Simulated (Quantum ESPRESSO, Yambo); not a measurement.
Planning a run of Yambo 5.3.0 on KF (Pm-3m). The input:

```
optics
bss
bse
em1s
dipoles
rim_cut
RandQpts= 1000000
RandGvec= 1 RL
Chimod= "HARTREE"
BSKmod= "SEX"
BSEmod= "coupling"
BSSmod= "d"
BSENGexx= 30 Ry
BSENGBlk= 6 Ry
% BSEQptR
 1 | 1 |
%
% BSEBands
 6 | 14 |
%
% BEnRange
 0 | 13 | eV
%
% BDmRange
 0.1 | 0.1 | eV
%
BEnSteps= 131
% BLongDir
 1 | 0 | 0 |
%
% BndsRnXs
 1 | 44 |
%
NGsBlkXs= 6 Ry
% LongDrXs
 1 | 1 | 1 |
%
% KfnQP_E
 3.939 | 1.0 | 1.0 |
%
WRbsWF
```

```sh
OMP_NUM_THREADS=1 mpirun -n 4 yambo -F bse6.in -J bse6,bse3_W -C bse6 > bse6.log
```

The stored states that it reads are on a 4×4×4 mesh. It takes space group Pm-3m (No. 221, cubic). Conventional cell: a = 3.259 Å, b = 3.259 Å, c = 3.259 Å, α = 90.00°, β = 90.00°, γ = 90.00°. Nearest to K lie 8 F at 2.82 Å. Nearest to F lie 8 K at 2.82 Å. Farther neighbours and most contacts between anions are not listed.

How long will it take on 4 MPI ranks of Arm Neoverse V1, shared host, and how much memory?

It took 65 s; on shared hardware allow 32 s to 2.2 min. Peak host memory was 2.3 GiB.

The kernel grows as the square of the matrix size, and full diagonalisation as its cube.

[Paths, hosts, dates, memory and timing lines, banners, echoed tables and standing remarks are left out of the program output.]

[Logs are printed without paths, hosts, clocks, repeated set-up lines and the standing remarks that a program may print on its own settings, such as how far it seeks lower states.]

[Runs of the session that timed out or met a known fault of the program may be left out.]

[Hosts, paths, dates, database ids (printed as entryN), source tags and the programs' standing remarks are cut or masked in the printed files.]

[This study's Quantum ESPRESSO runs used version 7.5.]
